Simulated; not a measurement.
## Collinear magnetic orders of NiCl2

Wanted: the moments of NiCl2 and the energy of each order that was tried.

Main program and level: unnamed code; PBEsol with U = 6 eV on Ni d; plane-wave spin-polarised DFT, collinear, PAW, self-consistent single point; PAW set soft_1.

The database entry behind the starting cell differs from later determinations by our own check (an axis about 1.8 % long against later determinations), so it need not match the best structure at ambient conditions.

## (1) Set-up

The structure is trigonal, space group R-3m (No. 166). The conventional cell has a = 3.543 Å, b = 3.543 Å, c = 17.335 Å, α = 90.00°, β = 90.00°, γ = 120.00°. Nearest to Ni lie 6 Cl at 2.50 Å. Nearest to Cl lie 3 Ni at 2.50 Å. Farther neighbours and most contacts between anions are not listed.

## (2) Run 1 (ferro +)

The first start has every moment pointing the same way.

input.yaml

```yaml
crystal:
  lattice:
    - [1.7715, 1.0227760019, 5.7783333333]
    - [-1.7715, 1.0227760019, 5.7783333333]
    - [0.0, -2.0455520037, 5.7783333333]
  atoms:
    - { symbol: Ni, position: [0.0, 0.0, 0.0], spin: 2.0 }
    - { symbol: Cl, position: [0.25, 0.25, 0.25] }
    - { symbol: Cl, position: [0.75, 0.75, 0.75] }
magnetization:
  spin_polarized: true
kpoints:
  mp_grid: { grid: [10, 10, 10] }
hamiltonian:
  xc: pbesol
  hubbard:
    sites: [{ species: Ni, l: d, u_eff: 6.0 }]
    projectors: ortho-atomic
  pseudopotentials: { kind: paw, paw: { folder: soft_1 }, xc_functional: pbe }
scf:
  occupations: { method: fermi_dirac, width: 0.05 }
checkpoint:
  write: ground.run
  compress: false
  write_wavefunctions: false
  write_every: 100000
```

The run is started by

```bash
$ dft run input.yaml --threads 4 --pin off --max-ram 8192MiB --backend cpu --events-out ev --progress --plain --runs-dir out
```

Numbers of over 12 decimals in the logs are rounded to 6 here.

The log of the run:

```text
basis.fft_grid_basis auto: the FFT boxes are laid along the combinations [[1, 0, -1], [0, 1, -1], [0, 0, 1]] of the cell's own vectors, 3.543, 3.543 and 6.130 Å long. The dense box has 24×24×45 points. Along the cell's own vectors, as sized, it would have 45×45×45, 3.52 times as many. Of the 12 symmetry operations that the crystal satisfies within crystal.symmetry.tolerance (time reversal apart; of a slab, those that [...]
Engine: dft, aarch64-unknown-linux-gnu
Pseudopotentials: kind: paw
Pseudopotential: Ni, paw, valence charge 18, recommended cutoff 420 eV (normal), soft_1/Ni.paw
Pseudopotential: Cl, paw, valence charge 7, recommended cutoff 420 eV (normal), soft_1/Cl.paw
Functional definition: PBEsol
  exchange = pbesol_x
  correlation = pbesol_c
Crystal: 3 atoms, lattice volume = 62.817 Å³
Basis set: ecut = 420 eV, 1219 PW (Γ), FFT grids on a1−a3, a2−a3, a3
Bands: 21, of which v1, the nominal top of the filled ones, is band 16 counted from 1 (15 counted from 0)
Symmetry: 12 space group operations
Space group: R-3m (ITA 166), of the structure as read, at distance tolerance 4.0e-5 Å
Magnetic group: BNS 166.97 (UNI 1327), of the structure as read, at distance tolerance 4.0e-5 Å
k-points: 116 of 1000
Non-local potential: Ni, projectors of the file, l = 0: 3, l = 1: 2, l = 2: 3, l = 3: 1
Non-local potential: Cl, projectors of the file, l = 0: 2, l = 1: 2, l = 2: 1
PAW form: soft (Blöchl's): semilocal exchange-correlation on the pseudo side does not see the compensation charge
PAW frozen core: Ni, regenerated for the run's functional, and the local potential with it (the file was generated under x = pbe(κ = 0.804, μ = 0.219515), c = pbe(β = 0.066725))
PAW frozen core: Cl, regenerated for the run's functional, and the local potential with it (the file was generated under x = pbe(κ = 0.804, μ = 0.219515), c = pbe(β = 0.066725))
PAW one-centre angular grid: Ni, 590 points (default); XC on 64 Gauss nodes
PAW one-centre angular grid: Cl, 110 points (default); XC on 64 Gauss nodes
Initial density: superposition of atomic densities (chi_scale 0.1, normalization cell, long waves kept (reshape's long-wave potential 0.27 eV rms))
Starting moments: Σ|m| = 2 μB on 1 of 3 sites
Initial wavefunctions: pseudopotential atomic-orbital guess
Functional: x = pbesol(κ = 0.804, μ = 0.123457), c = pbesol(β = 0.046)
SCF iter   1: F=—  HF=-7937.218984 eV  |F-HF|=—  |Δ(HF+E_count)|=         —  Δρ=2.81e-1 (↑6.13e-2 ↓2.81e-1)  dr2=7.22e1  dr2_m=7.57e0  M=0.347 μB ∫|m|=0.363 μB  β_m=0.30  ethr=3.10e-3  ⟨swp⟩=6.5  Hψ=25096  notcnv=0
preconditioner: auto → Kerker (q_TF=auto, 2.438 Å⁻¹)  [metal: Δε(μ)=0.002 eV  Ē_g=12.894 eV  σ=0.050 eV  W_gap=0.01  n_scr=16 (ndim 8)  ℏωp=23.0 eV  f_vac=0.047  D(μ)=5.33/eV (n_scr^D=60)]
spin=Collinear: Kerker preconditioning applied to the charge; magnetization (m = ρ↑ − ρ↓) channel mixes plain (no charge-response kernel on spin).
SCF iter   2: F=—  HF=-7926.516550 eV  |F-HF|=—  |Δ(HF+E_count)|=    1.07e1  Δρ=5.70e-2 (↑3.03e-2 ↓5.70e-2)  dr2=7.47e0  dr2_m=5.85e-1  M=1.795 μB ∫|m|=1.807 μB  β_m=0.30  ethr=3.10e-3  ⟨swp⟩=4.0  Hψ=15606  notcnv=0
SCF iter   3: F=—  HF=-7925.604397 eV  |F-HF|=—  |Δ(HF+E_count)|=   9.12e-1  Δρ=3.48e-2 (↑2.17e-2 ↓3.48e-2)  dr2=1.87e0  dr2_m=1.27e-1  M=1.998 μB ∫|m|=2.019 μB  β_m=1.00  ethr=3.10e-3  ⟨swp⟩=3.2  Hψ=10328  notcnv=0
SCF iter   4: F=—  HF=-7925.728779 eV  |F-HF|=—  |Δ(HF+E_count)|=   1.24e-1  Δρ=1.26e-2 (↑1.26e-2 ↓1.11e-2)  dr2=4.61e-1  dr2_m=4.70e-2  M=2.000 μB ∫|m|=2.063 μB  β_m=1.00  ethr=3.10e-3  ⟨swp⟩=3.0  Hψ=12407  notcnv=0
SCF iter   5: F=—  HF=-7926.495178 eV  |F-HF|=—  |Δ(HF+E_count)|=   7.66e-1  Δρ=5.41e-2 (↑1.08e-2 ↓5.41e-2)  dr2=2.57e0  dr2_m=3.05e-1  M=2.000 μB ∫|m|=2.073 μB  β_m=1.00  ethr=1.44e-3  ⟨swp⟩=3.9  Hψ=11409  notcnv=0
SCF iter   6: F=—  HF=-7926.395210 eV  |F-HF|=—  |Δ(HF+E_count)|=   1.00e-1  Δρ=1.25e-2 (↑1.25e-2 ↓7.67e-3)  dr2=2.81e-1  dr2_m=3.56e-3  M=2.000 μB ∫|m|=2.045 μB  β_m=0.30  ethr=1.44e-3  ⟨swp⟩=3.2  Hψ=10630  notcnv=0  defer=89
SCF iter   7: F=—  HF=-7926.728983 eV  |F-HF|=—  |Δ(HF+E_count)|=   3.34e-1  Δρ=3.61e-2 (↑9.59e-3 ↓3.61e-2)  dr2=1.18e0  dr2_m=1.11e-1  M=2.000 μB ∫|m|=2.036 μB  β_m=0.30  ethr=8.77e-4  ⟨swp⟩=3.5  Hψ=10712  notcnv=0  defer=42
SCF iter   8: F=—  HF=-7926.673335 eV  |F-HF|=—  |Δ(HF+E_count)|=   5.56e-2  Δρ=6.26e-3 (↑6.04e-3 ↓6.26e-3)  dr2=5.82e-2  dr2_m=2.62e-4  M=2.000 μB ∫|m|=2.042 μB  β_m=1.00  ethr=8.77e-4  ⟨swp⟩=3.2  Hψ=8718  notcnv=0  defer=8
SCF iter   9: F=—  HF=-7926.741784 eV  |F-HF|=—  |Δ(HF+E_count)|=   6.84e-2  Δρ=4.80e-3 (↑3.71e-3 ↓4.80e-3)  dr2=4.61e-3  dr2_m=1.00e-2  M=2.000 μB ∫|m|=2.044 μB  β_m=1.00  ethr=1.82e-4  ⟨swp⟩=2.5  Hψ=6491  notcnv=0
SCF iter  10: F=—  HF=-7926.789889 eV  |F-HF|=—  |Δ(HF+E_count)|=   4.81e-2  Δρ=3.42e-3 (↑8.01e-4 ↓3.42e-3)  dr2=9.09e-3  dr2_m=1.80e-3  M=2.000 μB ∫|m|=2.041 μB  β_m=1.00  ethr=1.44e-5  ⟨swp⟩=2.1  Hψ=7753  notcnv=0
[...]
spin-set hold released at iteration 11 (site moments contracting): the magnetisation degrees of freedom join the quasi-Newton model from the next iteration; the mixer history was flushed
[...]
SCF iter  16: F=—  HF=-7926.879715 eV  |F-HF|=—  |Δ(HF+E_count)|=   4.69e-5  Δρ=5.46e-4 (↑8.11e-5 ↓5.46e-4)  dr2=1.89e-4  dr2_m=3.88e-5  M=2.000 μB ∫|m|=2.034 μB  β_m=0.93  ethr=2.01e-6  ⟨swp⟩=2.1  Hψ=7296  notcnv=0  defer=110
SCF iter  17: F=—  HF=-7926.879716 eV  |F-HF|=—  |Δ(HF+E_count)|=   6.02e-7  Δρ=6.30e-5 (↑5.33e-5 ↓6.30e-5)  dr2=1.81e-5  dr2_m=4.13e-7  M=2.000 μB ∫|m|=2.034 μB  β_m=0.97  ethr=5.91e-7  ⟨swp⟩=2.0  Hψ=6516  notcnv=0  defer=111
SCF iter  18: F=—  HF=-7926.879724 eV  |F-HF|=—  |Δ(HF+E_count)|=   8.05e-6  Δρ=2.53e-5 (↑1.81e-5 ↓2.53e-5)  dr2=2.47e-6  dr2_m=6.79e-8  M=2.000 μB ∫|m|=2.034 μB  β_m=0.93  ethr=5.67e-8  ⟨swp⟩=2.0  Hψ=6129  notcnv=0  defer=111
SCF iter  19: F=—  HF=-7926.879725 eV  |F-HF|=—  |Δ(HF+E_count)|=   1.51e-6  Δρ=1.23e-5 (↑8.47e-6 ↓1.23e-5)  dr2=2.01e-7  dr2_m=9.43e-9  M=2.000 μB ∫|m|=2.034 μB  β_m=0.96  ethr=7.73e-9  ⟨swp⟩=2.4  Hψ=7217  notcnv=0  defer=111
SCF iter  20: F=-7926.879726 eV  HF=-7926.879726 eV  |F-HF|=1.17e-8  |Δ(HF+E_count)|=   2.35e-7  Δρ=3.04e-6 (↑1.21e-6 ↓3.04e-6)  dr2=5.84e-9  dr2_m=1.12e-9  M=2.000 μB ∫|m|=2.034 μB  ethr=3.13e-10  ⟨swp⟩=3.0  Hψ=10651  notcnv=0
SCF 1 converged in 20 iterations: F = -7926.879726 eV  dr2 = 5.84e-9
  greatest PAW one-centre occupation: 1.001 electrons in one spin orbital (limit 2), on the Ni atom at site 0 (counted from 0), in its partial waves of l = 1
Symmetry: 4 space group operations
k-points: 282 of 1000
Initial density: read from a saved state, or passed on in memory by an earlier SCF of this step, an earlier step, the calling program or the single point that the run made first
Starting moments: Σ|m| = 2 μB on 1 of 3 sites; this step starts from the density that it was given
Initial wavefunctions: those read from a saved state, or passed on in memory by an earlier step or the calling program
iter 1 solved again at ethr=1.86e-11 eV; its pass at ethr=3.13e-6 eV (dr2=5.94e-9 eV) is discarded
SCF iter   1: F=—  HF=-7926.879726 eV  |F-HF|=—  |Δ(HF+E_count)|=         —  Δρ=3.05e-6 (↑1.19e-6 ↓3.05e-6)  dr2=6.03e-9  dr2_m=1.12e-9  M=2.000 μB ∫|m|=2.034 μB  ethr=1.86e-11  ⟨swp⟩=1.0  Hψ=72499  notcnv=0
preconditioner: auto → none  [insulator: Δε(μ)=2.519 eV  Ē_g=11.870 eV  σ=0.050 eV  W_gap=1.00  n_scr=16 (ndim 8)  ℏωp=23.0 eV  f_vac=0.069  D(μ)=0.00/eV (n_scr^D=0)  ε∞_Penn≈4.7]
SCF iter   2: F=—  HF=-7926.874370 eV  |F-HF|=—  |Δ(HF+E_count)|=   5.36e-3  Δρ=2.32e-3 (↑8.82e-4 ↓2.32e-3)  dr2=6.11e-3  dr2_m=3.18e-4  M=2.000 μB ∫|m|=2.033 μB  ethr=3.13e-6  ⟨swp⟩=1.0  Hψ=64792  notcnv=0
SCF iter   3: F=—  HF=-7926.879670 eV  |F-HF|=—  |Δ(HF+E_count)|=   5.30e-3  Δρ=1.93e-4 (↑1.93e-4 ↓1.48e-4)  dr2=2.29e-5  dr2_m=5.71e-6  M=2.000 μB ∫|m|=2.034 μB  ethr=3.13e-6  ⟨swp⟩=1.0  Hψ=32720  notcnv=0
SCF iter   4: F=—  HF=-7926.879725 eV  |F-HF|=—  |Δ(HF+E_count)|=   5.54e-5  Δρ=1.09e-5 (↑3.63e-6 ↓1.09e-5)  dr2=6.93e-8  dr2_m=1.34e-8  M=2.000 μB ∫|m|=2.034 μB  ethr=3.13e-10  ⟨swp⟩=2.0  Hψ=34970  notcnv=0
an SCF along what the orbitals of the run's state read of its open shells (or to have them read: on a GPU, or by another smearing), with 8 of the crystal's symmetry operations given up (282 k-points in place of 116), reached no lower state that the run goes on to. This is no proof of a minimum
SCF converged after 20 iterations
Magnetization: 2.0000 μB (17.0000 up, 15.0000 down)
Absolute magnetization: 2.0301 μB (∫|ρ↑−ρ↓|, with the PAW one-centre terms)
Spin contamination: 0.0021 ħ² per cell (⟨S²⟩ above its minimum at these occupations)
Per-site moments (μB) at R_I (Å): [(1.693758, 1.032990), (0.123562, 1.032990), (0.123562, 1.032990)]
Free energy (F): -7926.879726 eV
Harris-Foulkes:  -7926.879726 eV  (|F-HF|=1.17e-8)
Internal energy: -7926.879726 eV  (E = F + TS)
E sigma→0 (E₀):  -7926.879726 eV
Fermi energy:    5.199927 eV
--- Per-component energies (eV) ---
  E_band       = -573.751961
  E_kinetic    = 630.903460
  E_local      = -5378.535718  (includes V_loc(G=0)·N_el)
  E_nonlocal   = -47.502053
  E_hartree    = 2607.550940
  E_xc         = -319.839239
  E_vxc        = -370.652909  (∫ρ·V_xc dr)
  E_hubbard    = 0.919510  (on-site DFT+U / exact-exchange correction)
  E_vhub       = -23.168197  (the Hubbard potential's part of the band-sum identity)
  E_paw        = -2904.320199  (= ΣΔE_a)
  E_vpaw       = -599.898407  (= ΣTr[D̂ρ^β])
  E_aug_tail   = 0.000989  (compensation charges beyond the density's cutoff)
  E_ewald      = -2516.411570
  E_core_change = 0.354154  (= ΣΔE_core)
  E_smearing   = -0.000000  (= −TS)
  E_closure    = 0.000000  (closes the sum)
  Σ components = -7926.879726   (vs F -7926.879726, Δ=0.00e0)
Occupation matrices written to <dir>
```

It took 46 s on 4 threads of Arm Neoverse V1, shared host; peak memory 1.8 GiB.

In the SCF lines HF is the Harris–Foulkes energy and dr2 the Hartree energy of the density residual, in eV; the loop may stop once dr2 is under the threshold and the program's other checks hold. Hψ counts applications of the Hamiltonian.

Site moment by atom:

```csv
atom,site moment (μB)
Ni1,1.69
Cl2,0.12
Cl3,0.12
```

The run ends ferromagnetic, with moments up to 1.69 μB.

## (3) Run 2 (antiferro q=(0,1/2,1/2) +−)

Wavevectors q are in fractions of the reciprocal vectors of the first cell as typed.

Opposed moments come next; the k mesh has the same density, so that energies compare.

To compare like with like, the orbital state of the lowest run so far is carried over.

The cell is doubled to 6 atoms to hold this order.

input.yaml

```yaml
crystal:
  lattice:
    - [1.7715, 1.0227760019, 5.7783333333]
    - [-3.543, 2.0455520038, 11.5566666666]
    - [-1.7715, -1.0227760018, 11.5566666666]
  atoms:
    - { symbol: Ni, position: [0.0, 0.0, 0.0], spin: 2.0 }
    - { symbol: Ni, position: [0.0, 0.5, 0.0], spin: -2.0 }
    - { symbol: Cl, position: [0.25, 0.0, 0.25] }
    - { symbol: Cl, position: [0.25, 0.5, 0.25] }
    - { symbol: Cl, position: [0.75, 0.0, 0.75] }
    - { symbol: Cl, position: [0.75, 0.5, 0.75] }
magnetization:
  spin_polarized: true
kpoints:
  mp_grid: { grid: [10, 5, 10] }
hamiltonian:
  xc: pbesol
  hubbard:
    occupation_matrices:
      a0_more:
        matrix:
          - [0.998, 0.0, 0.0, 0.0, 0.0]
          - [0.0, 0.998, 0.0, 0.0, 0.0]
          - [0.0, 0.0, 0.998, 0.0, 0.0]
          - [0.0, 0.0, 0.0, 0.998, 0.0]
          - [0.0, 0.0, 0.0, 0.0, 0.998]
      a0_less:
        matrix:
          - [0.997, 0.0, 0.0, 0.0, 0.0]
          - [0.0, 0.4441, 0.0, 0.0, 0.3849]
          - [0.0, 0.0, 0.4441, 0.3849, 0.0]
          - [0.0, 0.0, 0.3849, 0.7288, 0.0]
          - [0.0, 0.3849, 0.0, 0.0, 0.7288]
    sites:
      - { site: 0, l: d, u_eff: 6.0, starting_ns: [{ spin: up, occupation_matrix: a0_more }, { spin: down, occupation_matrix: a0_less }] }
      - { site: 1, l: d, u_eff: 6.0, starting_ns: [{ spin: up, occupation_matrix: a0_less }, { spin: down, occupation_matrix: a0_more }] }
    projectors: ortho-atomic
  pseudopotentials: { kind: paw, paw: { folder: soft_1 }, xc_functional: pbe }
scf:
  occupations: { method: fermi_dirac, width: 0.05 }
  lower_state_search: "off"
checkpoint:
  write: ground.run
  compress: false
  write_wavefunctions: false
  write_every: 100000
```

The log of the run:

```text
[...]
Crystal: 6 atoms, lattice volume = 125.634 Å³
Basis set: ecut = 420 eV, 2461 PW (Γ)
Bands: 41, of which v1, the nominal top of the filled ones, is band 32 counted from 1 (31 counted from 0)
Symmetry: 4 space group operations
[...]
k-points: 156 of 500
[...]
Starting moments: Σ|m| = 4 μB on 2 of 6 sites
Starting magnetic order: antiferromagnet; a translation exchanges its spin sublattices: spin-degenerate at every k-point
[...]
SCF iter   1: F=—  HF=-15871.277139 eV  |F-HF|=—  |Δ(HF+E_count)|=         —  Δρ=1.98e-1 (↑1.98e-1 ↓1.98e-1)  dr2=1.39e2  dr2_m=1.41e1  M=0.000 μB ∫|m|=0.763 μB  β_m=0.30  ethr=3.10e-3  ⟨swp⟩=7.2  Hψ=27056  notcnv=0  defer=52
[...]
SCF iter   2: F=—  HF=-15854.886309 eV  |F-HF|=—  |Δ(HF+E_count)|=    1.64e1  Δρ=5.55e-2 (↑5.55e-2 ↓5.55e-2)  dr2=4.83e0  dr2_m=1.05e0  M=0.000 μB ∫|m|=3.723 μB  β_m=1.00  ethr=3.10e-3  ⟨swp⟩=4.0  Hψ=18455  notcnv=0  defer=394
[...]
spin=Collinear: Resta preconditioning applied to the charge; magnetization (m = ρ↑ − ρ↓) channel mixes plain (no charge-response kernel on spin).
SCF iter   3: F=—  HF=-15853.269393 eV  |F-HF|=—  |Δ(HF+E_count)|=    1.62e0  Δρ=2.10e-2 (↑2.10e-2 ↓2.10e-2)  dr2=1.89e0  dr2_m=4.41e-3  M=0.000 μB ∫|m|=3.736 μB  β_m=0.30  ethr=3.10e-3  ⟨swp⟩=3.1  Hψ=14212  notcnv=0  defer=392
[...]
SCF iter  16: F=-15853.745609 eV  HF=-15853.745609 eV  |F-HF|=7.65e-8  |Δ(HF+E_count)|=   3.11e-8  Δρ=4.56e-6 (↑4.56e-6 ↓4.56e-6)  dr2=8.32e-8  dr2_m=3.07e-9  M=0.000 μB ∫|m|=3.855 μB  ethr=1.91e-11  ⟨swp⟩=1.0  Hψ=18261  notcnv=0
SCF 1 converged in 16 iterations: F = -15853.745609 eV  dr2 = 8.32e-8
[...]
SCF converged after 16 iterations
an eigenvalue changed by more than its tolerance at an iteration that met the thresholds in force, so the SCF went on 2 times, its first undamped step at iteration 15: the last check found none over its tolerance
Magnetization: 0.0000 μB (32.0000 up, 32.0000 down)
Absolute magnetization: 3.8487 μB (∫|ρ↑−ρ↓|, with the PAW one-centre terms)
[...]
Per-site moments (μB) at R_I (Å): [(1.699899, 1.032990), (-1.699899, 1.032990), (-0.042013, 1.032990), (0.042013, 1.032990), (-0.042013, 1.032990), (0.042013, 1.032990)]
Free energy (F): -15853.745609 eV
[...]
Internal energy: -15853.745609 eV  (E = F + TS)
E sigma→0 (E₀):  -15853.745609 eV
Fermi energy:    5.186590 eV
[...]
--- Specified on-site occupations, and those of the state reported ---
  electrons in the specified blocks: 16.6656 specified, 16.6619 found
  site 0 (l=d) ↓: largest change of an orbital's occupation 0.0034; electrons 3.3428 specified, 3.3382 found; spectral distance 0.0038
  site 1 (l=d) ↑: largest change of an orbital's occupation 0.0034; electrons 3.3428 specified, 3.3382 found; spectral distance 0.0038
[...]
Occupation matrices written to <dir>
```

It took 25 s on 4 threads; peak memory 1.5 GiB; 96 s of CPU time.

Site moment by atom:

```csv
atom,site moment (μB)
Ni1,1.70
Ni2,-1.70
Cl3,-0.04
Cl4,0.04
Cl5,-0.04
Cl6,0.04
```

The run ends antiferromagnetic, with moments up to 1.70 μB, 2.31 meV an atom above the first run in free energy.

## (4) Run 3 (antiferro q=(0,0,1/2) +−)

The density is converged from the given moments; the state reached depends on that start.

The shells start from the occupation matrices of the lowest run so far, in the hope that the orders share one orbital state.

The cell is doubled to 6 atoms to hold this order.

This run holds the same structure in another cell (b 12.259 → 6.130 Å, c 11.736 → 12.259 Å, α 16.8 → 33.6°, β 29.5 → 33.6°).

input.yaml, the sections that differ from step 3:

```yaml
crystal:
  lattice:
    - [1.7715, 1.0227760019, 5.7783333333]
    - [-1.7715, 1.0227760019, 5.7783333333]
    - [0.0, -4.0911040074, 11.5566666666]
  atoms:
    - { symbol: Ni, position: [0.0, 0.0, 0.0], spin: 2.0 }
    - { symbol: Ni, position: [0.0, 0.0, 0.5], spin: -2.0 }
    - { symbol: Cl, position: [0.25, 0.25, 0.125] }
    - { symbol: Cl, position: [0.25, 0.25, 0.625] }
    - { symbol: Cl, position: [0.75, 0.75, 0.375] }
    - { symbol: Cl, position: [0.75, 0.75, 0.875] }
kpoints:
  mp_grid: { grid: [10, 10, 5] }
# magnetization, hamiltonian, scf, checkpoint: as in step 3
```

The log of the run:

```text
[...]
Crystal: 6 atoms, lattice volume = 125.634 Å³
Basis set: ecut = 420 eV, 2451 PW (Γ)
Bands: 41, of which v1, the nominal top of the filled ones, is band 32 counted from 1 (31 counted from 0)
Symmetry: 4 space group operations
[...]
k-points: 141 of 500
[...]
Starting moments: Σ|m| = 4 μB on 2 of 6 sites
[...]
Free energy (F): -15853.748834 eV
[...]
Internal energy: -15853.748834 eV  (E = F + TS)
E sigma→0 (E₀):  -15853.748834 eV
Fermi energy:    5.207122 eV
[...]
--- Specified on-site occupations, and those of the state reported ---
  electrons in the specified blocks: 16.6656 specified, 16.6642 found
[...]
Occupation matrices written to <dir>
[key lines of the parts left out:]
SCF converged after 14 iterations
Magnetization: 0.0000 μB (32.0000 up, 32.0000 down)
```

Wall time 15 s (4 threads); peak memory 1.3 GiB.

Site moment by atom:

```csv
atom,site moment (μB)
Ni1,1.70
Ni2,-1.70
Cl3,0.04
Cl4,-0.04
Cl5,-0.04
Cl6,0.04
```

The run ends antiferromagnetic, with moments up to 1.70 μB, 1.77 meV an atom above the first run in free energy.

## (5) Run 4 (antiferro q=(1/2,1/2,1/2) +−)

The density is converged from the given moments; the state reached depends on that start.

The shells start from the occupation matrices of the lowest run so far, in the hope that the orders share one orbital state.

The cell is doubled to 6 atoms to hold this order.

This run holds the same structure in another cell (a 6.130 → 12.259 Å, b 6.130 → 11.736 Å, c 12.259 → 11.736 Å, α 33.6 → 17.4°, β 33.6 → 16.8°, γ 33.6 → 16.8°).

input.yaml, the sections that differ from step 4:

```yaml
crystal:
  lattice:
    - [3.543, 2.0455520038, 11.5566666666]
    - [0.0, 2.0455520038, 11.5566666666]
    - [1.7715, -1.0227760018, 11.5566666666]
  atoms:
    - { symbol: Ni, position: [0.0, 0.0, 0.0], spin: 2.0 }
    - { symbol: Ni, position: [0.5, 0.0, 0.0], spin: -2.0 }
    - { symbol: Cl, position: [0.875, 0.25, 0.25] }
    - { symbol: Cl, position: [0.375, 0.25, 0.25] }
    - { symbol: Cl, position: [0.625, 0.75, 0.75] }
    - { symbol: Cl, position: [0.125, 0.75, 0.75] }
kpoints:
  mp_grid: { grid: [5, 10, 10] }
# magnetization, hamiltonian, scf, checkpoint: as in step 4
```

The log of the run:

```text
[...]
Crystal: 6 atoms, lattice volume = 125.634 Å³
Basis set: ecut = 420 eV, 2433 PW (Γ), FFT grids on a1−a3, a2−a3, a3
Bands: 41, of which v1, the nominal top of the filled ones, is band 32 counted from 1 (31 counted from 0)
Symmetry: 12 space group operations
[...]
k-points: 58 of 500
[...]
Starting moments: Σ|m| = 4 μB on 2 of 6 sites
[...]
Free energy (F): -15853.763310 eV
[...]
Internal energy: -15853.763310 eV  (E = F + TS)
E sigma→0 (E₀):  -15853.763310 eV
Fermi energy:    5.194988 eV
[...]
--- Specified on-site occupations, and those of the state reported ---
  electrons in the specified blocks: 16.6656 specified, 16.6742 found
[...]
Occupation matrices written to <dir>
[key lines of the parts left out:]
SCF converged after 16 iterations
Magnetization: 0.0000 μB (32.0000 up, 32.0000 down)
```

Wall time 9.5 s (4 threads); peak memory 0.74 GiB; 37 s of CPU time.

The run ends antiferromagnetic, with moments up to 1.69 μB, 0.643 meV an atom below the first run in free energy.

[end of part 1 of 2]

[Logs and program files are shortened in this print: banners, set-up blocks, solver, clock and traceback lines can be left out without a mark of their own.]

[Logs are printed without paths, hosts, clocks, repeated set-up lines and the standing remarks that a program may print on its own settings, such as how far it seeks lower states.]

[Hosts, paths, dates, database ids (printed as entryN), source tags and the programs' standing remarks are cut or masked in the printed files.]

[Where a cell is said to come from a database of computed structures, the database is the Materials Project.]
